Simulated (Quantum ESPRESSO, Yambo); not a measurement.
Two runs on GaAs (F-43m).

```cif
data_structure
_symmetry_space_group_name_H-M 'P 1'
_symmetry_Int_Tables_number 1
_cell_length_a 3.9978
_cell_length_b 3.9978
_cell_length_c 3.9978
_cell_angle_alpha 60.000
_cell_angle_beta 60.000
_cell_angle_gamma 60.000
_cell_volume 45.18
loop_
_atom_site_label
_atom_site_type_symbol
_atom_site_fract_x
_atom_site_fract_y
_atom_site_fract_z
_atom_site_occupancy
Ga1 Ga 0.00000 0.00000 0.00000 1
As2 As 0.25000 0.25000 0.25000 1
```

The cell and positions come from the Crystallography Open Database and are kept as given unless a step says otherwise.

The first (Yambo, G0W0 on PBE, norm-conserving files, 4×4×4 mesh, 132 bands, screening to 142.9 eV, Godby-Needs plasmon pole) moved the gap on the mesh from 0.51 eV to 1.12 eV.

Question: What gap does the second give (Yambo, G0W0 on PBE with spin-orbit coupling, norm-conserving files, 4×4×4 mesh, 110 bands, screening to 88.4 eV, Godby-Needs plasmon pole)?

1.08 eV, that is −0.04 eV from the first. Spin-orbit coupling splits the edge states.

In the G0W0 run levels were corrected at 1 k point alone, so a gap called «on the mesh» is the least over those, and an edge elsewhere would be missed.

The 4×4×4 mesh is coarse for this cell, which bears on the long-range parts of exchange and screening.

Measured cost of this study's runs, whether or not they are used above (GaAs, 2 atoms, cutoff 76 Ry), all on 4 MPI ranks of Arm Neoverse V2, shared host:

| program | run | level | k-mesh | bands | wall time |
| --- | --- | --- | --- | --- | --- |
| Quantum ESPRESSO's pw.x | SCF | PBE | 6×6×6 | – | 5.3 s |
| Quantum ESPRESSO's pw.x | states at fixed density | PBE | 4×4×4 | 132 | 7.1 s |
| Quantum ESPRESSO's pw.x | SCF | PBE, spin-orbit | 6×6×6 | – | 20 s |
| Quantum ESPRESSO's pw.x | states at fixed density | PBE, spin-orbit | 4×4×4 | 264 | 40 s |

Each time is that of one step. Some steps read the files of earlier runs, which need not all be listed here.

[Paths, hosts, dates, memory and timing lines, banners, echoed tables and standing remarks are left out of the program output.]

[Logs are printed without paths, hosts, clocks, repeated set-up lines and the standing remarks that a program may print on its own settings, such as how far it seeks lower states.]

[Runs of the session that timed out or met a known fault of the program may be left out.]

[Hosts, paths, dates, database ids (printed as entryN), source tags and the programs' standing remarks are cut or masked in the printed files.]

[This study's Quantum ESPRESSO runs used version 7.5.]
